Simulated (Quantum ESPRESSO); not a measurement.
# Band extrema and thermoelectric coefficients of BeSe, part 3 of 5

Wanted: the gap, valleys, effective masses and constant-relaxation-time transport of BeSe.

Quantum ESPRESSO 7.5; DFT LDA, scalar-relativistic, plane waves, GBRV ultrasoft pseudopotentials.

So far, gap on the ground-state mesh (eV): step 2 (a first look on a coarse mesh) 2.37; step 3 (relaxation) 2.39. The relaxed cell has a = 5.085 Å (conventional setting).

The database entry behind the starting cell differs from later determinations by our own check (about 1.3 % short), so it need not match the best structure at ambient conditions.

### Step 4. Ground state

The self-consistent density of the unstrained cell, on which its band runs build.

Input file scf.in:

```
&control
   calculation = 'scf'
   prefix = 'x'
   outdir = './tmp'
   pseudo_dir = './pseudo'
   tprnfor = .true.
   tstress = .true.
/
&system
   ibrav = 0
   nat = 2
   ntyp = 2
   ecutwfc = 45.0
   ecutrho = 270.0
   occupations = 'fixed'
   nbnd = 7
/
&electrons
   conv_thr = 1.0d-12
   mixing_beta = 0.7
   electron_maxstep = 100
/
ATOMIC_SPECIES
 Be      9.0122  Be.upf
 Se     78.9710  Se.upf
CELL_PARAMETERS angstrom
     0.000000000    2.542290231    2.542290231
     2.542290231    0.000000000    2.542290231
     2.542290231    2.542290231    0.000000000
ATOMIC_POSITIONS crystal
 Be     0.000000000   0.000000000   0.000000000
 Se     0.250000000   0.250000000   0.250000000
K_POINTS automatic
 8 8 8 0 0 0
```

Command:

```sh
$ OMP_NUM_THREADS=1 mpirun -n 4 pw.x -nk 4 -in scf.in > scf.out
```

Output:

```text
[banner, memory and clock lines left out]
Program PWSCF v.7.5

     Message from routine setup:
     using ibrav=0 with symmetry is DISCOURAGED, use correct ibrav instead

     G-vector sticks info

     bravais-lattice index     =            0
     lattice parameter (alat)  =       6.7942  a.u.
     unit-cell volume          =     221.7696 (a.u.)^3
     number of atoms/cell      =            2
     number of atomic types    =            2
     number of electrons       =        10.00
     number of Kohn-Sham states=            7
     kinetic-energy cutoff     =      45.0000  Ry
     charge density cutoff     =     270.0000  Ry
     scf convergence threshold =      1.0E-12
     mixing beta               =       0.7000
     number of iterations used =            8  plain     mixing
     Exchange-correlation= SLA  PZ   NOGX NOGC
                           (   1   1   0   0   0   0   0)

     celldm(1)=   6.794210  celldm(2)=   0.000000  celldm(3)=   0.000000
     celldm(4)=   0.000000  celldm(5)=   0.000000  celldm(6)=   0.000000

     crystal axes: (cart. coord. in units of alat)
               a(1) = (   0.000000   0.707107   0.707107 )
               a(2) = (   0.707107   0.000000   0.707107 )
               a(3) = (   0.707107   0.707107   0.000000 )

     reciprocal axes: (cart. coord. in units 2 pi/alat)
               b(1) = ( -0.707107  0.707107  0.707107 )
               b(2) = (  0.707107 -0.707107  0.707107 )
               b(3) = (  0.707107  0.707107 -0.707107 )

     PseudoPot. # 1 for Be read from file:
     ./pseudo/Be.upf
     Pseudo is Ultrasoft, Zval =  4.0
     Using radial grid of  769 points,  6 beta functions with:
                l(1) =   0
                l(2) =   0
                l(3) =   0
                l(4) =   1
                l(5) =   1
                l(6) =   2
     Q(r) pseudized with 10 coefficients,  rinner =    1.000   1.000   1.000
                                                       1.000   1.000

     PseudoPot. # 2 for Se read from file:
     ./pseudo/Se.upf
     Pseudo is Ultrasoft + core correction, Zval =  6.0
     Using radial grid of  877 points,  6 beta functions with:
                l(1) =   0
                l(2) =   0
                l(3) =   1
                l(4) =   1
                l(5) =   2
                l(6) =   2
     Q(r) pseudized with  8 coefficients,  rinner =    1.300   1.300   1.300
                                                       1.300   1.300

     atomic species   valence    mass     pseudopotential
     Be                4.00     9.01220     Be( 1.00)
     Se                6.00    78.97100     Se( 1.00)

     24 Sym. Ops. (no inversion) found

   Cartesian axes

     site n.     atom                  positions (alat units)
         1        Be     tau(   1) = (   0.0000000   0.0000000   0.0000000  )
         2        Se     tau(   2) = (   0.3535534   0.3535534   0.3535534  )

     number of k points=    29
                       cart. coord. in units 2pi/alat
        k(    1) = (   0.0000000   0.0000000   0.0000000), wk =   0.0039062
        k(    2) = (   0.0883883   0.0883883  -0.0883883), wk =   0.0312500
        k(    3) = (   0.1767767   0.1767767  -0.1767767), wk =   0.0312500
        k(    4) = (   0.2651650   0.2651650  -0.2651650), wk =   0.0312500
        k(    5) = (  -0.3535534  -0.3535534   0.3535534), wk =   0.0156250
        k(    6) = (   0.1767767   0.0000000   0.0000000), wk =   0.0234375
        k(    7) = (   0.2651650   0.0883883  -0.0883883), wk =   0.0937500
        k(    8) = (   0.3535534   0.1767767  -0.1767767), wk =   0.0937500
        k(    9) = (  -0.2651650  -0.4419417   0.4419417), wk =   0.0937500
        k(   10) = (  -0.1767767  -0.3535534   0.3535534), wk =   0.0937500
        k(   11) = (  -0.0883883  -0.2651650   0.2651650), wk =   0.0937500
        k(   12) = (   0.0000000  -0.1767767   0.1767767), wk =   0.0468750
        k(   13) = (   0.3535534   0.0000000   0.0000000), wk =   0.0234375
        k(   14) = (   0.4419417   0.0883883  -0.0883883), wk =   0.0937500
        k(   15) = (  -0.1767767  -0.5303301   0.5303301), wk =   0.0937500
        k(   16) = (  -0.0883883  -0.4419417   0.4419417), wk =   0.0937500
[...]
k(   22) = (   0.3535534   0.1767767   0.0000000), wk =   0.0937500
        k(   23) = (  -0.2651650  -0.4419417   0.6187184), wk =   0.1875000
        k(   24) = (  -0.1767767  -0.3535534   0.5303301), wk =   0.0937500
        k(   25) = (  -0.1767767  -0.5303301   0.7071068), wk =   0.0937500
        k(   26) = (  -0.0883883  -0.4419417   0.6187184), wk =   0.1875000
        k(   27) = (   0.0000000  -0.3535534   0.5303301), wk =   0.0937500
        k(   28) = (  -0.7071068   0.1767767  -0.0000000), wk =   0.0468750
        k(   29) = (  -0.7071068   0.3535534   0.0000000), wk =   0.0234375

     Dense  grid:    16529 G-vectors     FFT dimensions: (  36,  36,  36)

     Smooth grid:     9185 G-vectors     FFT dimensions: (  30,  30,  30)

     Initial potential from superposition of free atoms

     starting charge       9.9998, renormalised to      10.0000
     Starting wfcs are    9 randomized atomic wfcs

     per-process dynamical memory:    18.0 Mb

     Self-consistent Calculation

     iteration #  1     ecut=    45.00 Ry     beta= 0.70
     Davidson diagonalization with overlap
     ethr =  1.00E-02,  avg # of iterations =  2.9

     Threshold (ethr) on eigenvalues was too large:
     Diagonalizing with lowered threshold

     Davidson diagonalization with overlap
     ethr =  3.42E-04,  avg # of iterations =  1.8

     total energy              =     -71.30030113 Ry
     estimated scf accuracy    <       0.03599195 Ry

     iteration #  2     ecut=    45.00 Ry     beta= 0.70
     Davidson diagonalization with overlap
     ethr =  3.60E-04,  avg # of iterations =  1.2

     total energy              =     -71.30259325 Ry
     estimated scf accuracy    <       0.00093489 Ry

     iteration #  3     ecut=    45.00 Ry     beta= 0.70
     Davidson diagonalization with overlap
     ethr =  9.35E-06,  avg # of iterations =  5.3

     total energy              =     -71.30276612 Ry
     estimated scf accuracy    <       0.00004025 Ry

     iteration #  4     ecut=    45.00 Ry     beta= 0.70
     Davidson diagonalization with overlap
     ethr =  4.02E-07,  avg # of iterations =  4.7

     total energy              =     -71.30279127 Ry
     estimated scf accuracy    <       0.00000309 Ry

     iteration #  5     ecut=    45.00 Ry     beta= 0.70
     Davidson diagonalization with overlap
     ethr =  3.09E-08,  avg # of iterations =  5.1

     total energy              =     -71.30279505 Ry
     estimated scf accuracy    <       0.00000003 Ry

     iteration #  6     ecut=    45.00 Ry     beta= 0.70
     Davidson diagonalization with overlap
     ethr =  3.01E-10,  avg # of iterations =  8.9

     total energy              =     -71.30279523 Ry
     estimated scf accuracy    <          2.4E-09 Ry

     iteration #  7     ecut=    45.00 Ry     beta= 0.70
     Davidson diagonalization with overlap
     ethr =  2.37E-11,  avg # of iterations =  4.5

     total energy              =     -71.30279524 Ry
     estimated scf accuracy    <          1.7E-10 Ry

     iteration #  8     ecut=    45.00 Ry     beta= 0.70
     Davidson diagonalization with overlap
     ethr =  1.70E-12,  avg # of iterations =  4.8

     End of self-consistent calculation

          k = 0.0000 0.0000 0.0000 (  1139 PWs)   bands (ev):

   -92.2814  -8.4724   5.5964   5.5964   5.5964  10.0196  10.5383

          k = 0.0884 0.0884-0.0884 (  1137 PWs)   bands (ev):

   -92.2814  -8.3119   4.2238   5.3711   5.3711  10.1460  10.9045

          k = 0.1768 0.1768-0.1768 (  1131 PWs)   bands (ev):

   -92.2814  -7.8737   2.0501   4.9337   4.9337  10.0826  11.4659

          k = 0.2652 0.2652-0.2652 (  1143 PWs)   bands (ev):

   -92.2814  -7.3286   0.3287   4.5882   4.5882  10.0065  11.5650

          k =-0.3536-0.3536 0.3536 (  1158 PWs)   bands (ev):

   -92.2814  -7.0521  -0.3541   4.4631   4.4631   9.9751  11.5061

          k = 0.1768 0.0000 0.0000 (  1151 PWs)   bands (ev):

   -92.2814  -8.2584   4.4463   4.9417   4.9417   9.9698  11.4472

          k = 0.2652 0.0884-0.0884 (  1130 PWs)   bands (ev):

   -92.2814  -7.9115   2.7052   4.4366   4.6325  10.0631  11.5529

          k = 0.3536 0.1768-0.1768 (  1119 PWs)   bands (ev):

   -92.2813  -7.3903   0.9144   4.1340   4.1362  10.2594  11.7035

          k =-0.2652-0.4419 0.4419 (  1133 PWs)   bands (ev):

   -92.2813  -6.9941  -0.1047   3.6990   4.1340  10.3537  11.6267

          k =-0.1768-0.3536 0.3536 (  1131 PWs)   bands (ev):

   -92.2814  -7.0881   0.1186   3.5156   4.4199  10.5497  11.6990

          k =-0.0884-0.2652 0.2652 (  1124 PWs)   bands (ev):

   -92.2813  -7.5731   1.4466   3.6771   4.8985  10.7162  11.6525

          k = 0.0000-0.1768 0.1768 (  1151 PWs)   bands (ev):

   -92.2814  -8.0577   3.1609   4.3264   5.3386  10.5755  11.0618

          k = 0.3536 0.0000 0.0000 (  1118 PWs)   bands (ev):

   -92.2813  -7.6737   2.5730   3.8573   3.8573   9.2280  11.3647

          k = 0.4419 0.0884-0.0884 (  1128 PWs)   bands (ev):

   -92.2813  -7.2424   1.4099   3.2593   3.5069   9.2732  11.2361

          k =-0.1768-0.5303 0.5303 (  1128 PWs)   bands (ev):

   -92.2813  -6.8381   0.4941   2.4881   3.4942   9.5441  12.7060

          k =-0.0884-0.4419 0.4419 (  1135 PWs)   bands (ev):

   -92.2813  -6.7802   0.4011   2.0138   3.8183   9.9635  13.5835

          k = 0.0000-0.3536 0.3536 (  1125 PWs)   bands (ev):

[...]
k = 0.5303-0.0000 0.0000 (  1126 PWs)   bands (ev):

[...]
k =-0.0884-0.6187 0.6187 (  1131 PWs)   bands (ev):

[...]
k = 0.0000-0.5303 0.5303 (  1136 PWs)   bands (ev):

[...]
k =-0.7071 0.0000 0.0000 (  1138 PWs)   bands (ev):

[...]
k = 0.3536 0.1768 0.0000 (  1117 PWs)   bands (ev):

   -92.2813  -7.5177   1.7989   3.2891   4.3625  10.3029  12.0240

          k =-0.2652-0.4419 0.6187 (  1133 PWs)   bands (ev):

   -92.2813  -7.0419   0.6830   2.7226   3.8690  10.8021  11.6400

          k =-0.1768-0.3536 0.5303 (  1128 PWs)   bands (ev):

   -92.2813  -6.8086   0.1646   2.6149   3.6180  10.9697  11.3309

          k =-0.1768-0.5303 0.7071 (  1129 PWs)   bands (ev):

   -92.2813  -6.8670   0.9025   2.5382   3.0284   9.5856  11.1394

          k =-0.0884-0.4419 0.6187 (  1133 PWs)   bands (ev):

   -92.2813  -6.6219   0.7260   1.7634   2.8381  10.2415  12.5243

          k = 0.0000-0.3536 0.5303 (  1126 PWs)   bands (ev):

   -92.2813  -6.7055   0.7958   1.6071   3.2358  10.8504  12.3644

          k =-0.7071 0.1768-0.0000 (  1134 PWs)   bands (ev):

   -92.2813  -6.5487   0.5893   2.2926   2.4127   9.2428  10.7903

          k =-0.7071 0.3536 0.0000 (  1124 PWs)   bands (ev):

   -92.2813  -6.5283   1.0859   1.5652   2.0962  11.6571  12.7106

     highest occupied, lowest unoccupied level (ev):     5.5964    7.9881

!    total energy              =     -71.30279524 Ry
     estimated scf accuracy    <          7.2E-13 Ry

     The total energy is the sum of the following terms:
     one-electron contribution =     -15.95432048 Ry
     hartree contribution      =       7.66133800 Ry
     xc contribution           =     -34.19087363 Ry
     ewald contribution        =     -28.81893912 Ry

     convergence has been achieved in   8 iterations

     Forces acting on atoms (cartesian axes, Ry/au):

     atom    1 type  1   force =    -0.00000000    0.00000000    0.00000000
     atom    2 type  2   force =     0.00000000    0.00000000    0.00000000

     Total force =     0.000000     Total SCF correction =     0.000000

     Computing stress (Cartesian axis) and pressure

          total   stress  (Ry/bohr**3)                   (kbar)     P=        0.04
   0.00000025   0.00000000   0.00000000            0.04        0.00        0.00
   0.00000000   0.00000025   0.00000000            0.00        0.04        0.00
   0.00000000   0.00000000   0.00000025            0.00        0.00        0.04

     XML data file, charge density, pseudopotentials, collected wavefunctions
```

Wall time 2.5 s (4 MPI ranks of Arm Neoverse V2, shared host); peak memory 0.08 GiB.

At this level the gap is 2.39 eV on the k-mesh of the self-consistent run, which can miss the band edges.

### Step 5. Bands over the whole zone

Transport needs the bands over the whole zone. They are solved at fixed density on 22×22×22 points, with empty bands.

Input file nscf.in:

```
&control
  verbosity = 'high'
   calculation = 'nscf'
   prefix = 'x'
   outdir = './tmp'
   pseudo_dir = './pseudo'
/
&system
  nbnd = 13
   ibrav = 0
   nat = 2
   ntyp = 2
   ecutwfc = 45.0
   ecutrho = 270.0
   occupations = 'fixed'
/
&electrons
  diago_full_acc = .true.
  diago_thr_init = 1.0d-9
   conv_thr = 1.0d-12
   mixing_beta = 0.7
   electron_maxstep = 100
/
ATOMIC_SPECIES
 Be      9.0122  Be.upf
 Se     78.9710  Se.upf
CELL_PARAMETERS angstrom
     0.000000000    2.542290231    2.542290231
     2.542290231    0.000000000    2.542290231
     2.542290231    2.542290231    0.000000000
ATOMIC_POSITIONS crystal
 Be     0.000000000   0.000000000   0.000000000
 Se     0.250000000   0.250000000   0.250000000
K_POINTS automatic
 22 22 22 0 0 0
```

Command:

```sh
$ OMP_NUM_THREADS=1 mpirun -n 4 pw.x -nk 4 -in nscf.in > nscf.out
```

Output:

```text
[banner, memory and clock lines left out]
Program PWSCF v.7.5

     Atomic positions and unit cell read from directory:
     ./tmp/x.save/

     Message from routine setup:
     using ibrav=0 with symmetry is DISCOURAGED, use correct ibrav instead

     G-vector sticks info

     bravais-lattice index     =            0
     lattice parameter (alat)  =       6.7942  a.u.
     unit-cell volume          =     221.7696 (a.u.)^3
     number of atoms/cell      =            2
     number of atomic types    =            2
     number of electrons       =        10.00
     number of Kohn-Sham states=           13
     kinetic-energy cutoff     =      45.0000  Ry
     charge density cutoff     =     270.0000  Ry
     Exchange-correlation= SLA  PZ   NOGX NOGC
                           (   1   1   0   0   0   0   0)

     celldm(1)=   6.794210  celldm(2)=   0.000000  celldm(3)=   0.000000
     celldm(4)=   0.000000  celldm(5)=   0.000000  celldm(6)=   0.000000

     crystal axes: (cart. coord. in units of alat)
               a(1) = (   0.000000   0.707107   0.707107 )
               a(2) = (   0.707107   0.000000   0.707107 )
               a(3) = (   0.707107   0.707107   0.000000 )

     reciprocal axes: (cart. coord. in units 2 pi/alat)
               b(1) = ( -0.707107  0.707107  0.707107 )
               b(2) = (  0.707107 -0.707107  0.707107 )
               b(3) = (  0.707107  0.707107 -0.707107 )

     PseudoPot. # 1 for Be read from file:
     ./pseudo/Be.upf
     Pseudo is Ultrasoft, Zval =  4.0
     Using radial grid of  769 points,  6 beta functions with:
                l(1) =   0
                l(2) =   0
                l(3) =   0
                l(4) =   1
                l(5) =   1
                l(6) =   2
     Q(r) pseudized with 10 coefficients,  rinner =    1.000   1.000   1.000
                                                       1.000   1.000

     PseudoPot. # 2 for Se read from file:
     ./pseudo/Se.upf
     Pseudo is Ultrasoft + core correction, Zval =  6.0
     Using radial grid of  877 points,  6 beta functions with:
                l(1) =   0
                l(2) =   0
                l(3) =   1
                l(4) =   1
                l(5) =   2
                l(6) =   2
     Q(r) pseudized with  8 coefficients,  rinner =    1.300   1.300   1.300
                                                       1.300   1.300

     atomic species   valence    mass     pseudopotential
     Be                4.00     9.01220     Be( 1.00)
     Se                6.00    78.97100     Se( 1.00)

     24 Sym. Ops. (no inversion) found

   Cartesian axes

     site n.     atom                  positions (alat units)
         1        Be     tau(   1) = (   0.0000000   0.0000000   0.0000000  )
         2        Se     tau(   2) = (   0.3535534   0.3535534   0.3535534  )

   Crystallographic axes

     site n.     atom                  positions (cryst. coord.)
         1        Be     tau(   1) = (  0.0000000  0.0000000  0.0000000  )
         2        Se     tau(   2) = (  0.2500000  0.2500000  0.2500000  )

     number of k points=   328
                       cart. coord. in units 2pi/alat
        k(    1) = (   0.0000000   0.0000000   0.0000000), wk =   0.0001878
        k(    2) = (   0.0321412   0.0321412  -0.0321412), wk =   0.0015026
        k(    3) = (   0.0642824   0.0642824  -0.0642824), wk =   0.0015026
        k(    4) = (   0.0964237   0.0964237  -0.0964237), wk =   0.0015026
        k(    5) = (   0.1285649   0.1285649  -0.1285649), wk =   0.0015026
        k(    6) = (   0.1607061   0.1607061  -0.1607061), wk =   0.0015026
        [...]

                       cryst. coord.
        k(    1) = (   0.0000000   0.0000000   0.0000000), wk =   0.0001878
        k(    2) = (   0.0000000   0.0000000   0.0454545), wk =   0.0015026
        k(    3) = (   0.0000000   0.0000000   0.0909091), wk =   0.0015026
        k(    4) = (   0.0000000   0.0000000   0.1363636), wk =   0.0015026
        k(    5) = (   0.0000000   0.0000000   0.1818182), wk =   0.0015026
        k(    6) = (  -0.0000000  -0.0000000   0.2272727), wk =   0.0015026
        [...]

     Dense  grid:    16529 G-vectors     FFT dimensions: (  36,  36,  36)

     Smooth grid:     9185 G-vectors     FFT dimensions: (  30,  30,  30)

     Dynamical RAM for                 wfc:       0.22 MB

     Dynamical RAM for     wfc (w. buffer):       0.22 MB

     Dynamical RAM for           str. fact:       0.50 MB

     Dynamical RAM for           local pot:       0.00 MB

     Dynamical RAM for          nlocal pot:       0.55 MB

     Dynamical RAM for                qrad:       2.64 MB

     Dynamical RAM for          rho,v,vnew:       1.82 MB

     Dynamical RAM for           G-vectors:       1.02 MB

     Dynamical RAM for          h,s,v(r/c):       0.03 MB

     Dynamical RAM for          <psi|beta>:       0.01 MB

     Dynamical RAM for                 psi:       0.45 MB

     Dynamical RAM for                hpsi:       0.45 MB

     Dynamical RAM for                spsi:       0.45 MB

     Dynamical RAM for      wfcinit/wfcrot:       0.45 MB

     Dynamical RAM for           addusdens:      11.98 MB

     The potential is recalculated from file :
     ./tmp/x.save/charge-density

     Starting wfcs are    9 randomized atomic wfcs +    4 random wfcs

     Band Structure Calculation
     Davidson diagonalization with overlap

     Computing kpt #:     1  of    82 on this pool

     Computing kpt #:     2  of    82 on this pool

     Computing kpt #:     3  of    82 on this pool

     Computing kpt #:     4  of    82 on this pool

     Computing kpt #:     5  of    82 on this pool

     Computing kpt #:     6  of    82 on this pool

     Computing kpt #:     7  of    82 on this pool

     Computing kpt #:     8  of    82 on this pool

     Computing kpt #:     9  of    82 on this pool

     Computing kpt #:    10  of    82 on this pool

     Computing kpt #:    11  of    82 on this pool

     Computing kpt #:    12  of    82 on this pool

     Computing kpt #:    13  of    82 on this pool

     Computing kpt #:    14  of    82 on this pool

     Computing kpt #:    15  of    82 on this pool

     Computing kpt #:    16  of    82 on this pool

[...]
Computing kpt #:    75  of    82 on this pool

     Computing kpt #:    76  of    82 on this pool

     Computing kpt #:    77  of    82 on this pool

     Computing kpt #:    78  of    82 on this pool

     Computing kpt #:    79  of    82 on this pool

     Computing kpt #:    80  of    82 on this pool

     Computing kpt #:    81  of    82 on this pool

     Computing kpt #:    82  of    82 on this pool

     ethr =  1.00E-09,  avg # of iterations = 54.4

     End of band structure calculation

          k = 0.0000 0.0000 0.0000 (  1139 PWs)   bands (ev):

   -92.2814  -8.4724   5.5964   5.5964   5.5964  10.0196  10.5383  10.5383
    10.5383  17.6562  18.3175  18.3175  20.1319

          k = 0.0321 0.0321-0.0321 (  1133 PWs)   bands (ev):

   -92.2814  -8.4508   5.3634   5.5631   5.5631  10.0877  10.5933  10.5933
    10.7093  17.6786  18.0585  18.0585  20.0673

          k = 0.0643 0.0643-0.0643 (  1134 PWs)   bands (ev):

   -92.2814  -8.3867   4.7793   5.4701   5.4701  10.1417  10.7459  10.7459
    11.2556  17.5911  17.5911  17.7268  19.9426

          k = 0.0964 0.0964-0.0964 (  1137 PWs)   bands (ev):

   -92.2814  -8.2821   4.0277   5.3343   5.3343  10.1438  10.9620  10.9620
    12.0244  17.1805  17.1805  17.7483  19.9009

     [... levels at further points cut ...]
          k =-0.7071 0.3214-0.0000 (  1134 PWs)   bands (ev):

   -92.2813  -6.5291   1.0421   1.6177   2.1081  11.3904  12.6361  12.9972
    14.0664  19.1333  19.3461  21.8945  22.7058

     highest occupied, lowest unoccupied level (ev):     5.5964    7.9881

     XML data file, pseudopotentials, collected wavefunctions
```

Run time: 26 s. Hardware: 4 MPI ranks; peak memory 0.08 GiB.

Numbers from this step:

```
gap on the band mesh : 2.392 eV
```

[end of part 3 of 5]

[Launcher and loader lines and one remark on files are left out of these logs.]

[Logs are printed without paths, hosts, clocks, repeated set-up lines and the standing remarks that a program may print on its own settings, such as how far it seeks lower states.]

[Hosts, paths, dates, database ids (printed as entryN), source tags and the programs' standing remarks are cut or masked in the printed files.]
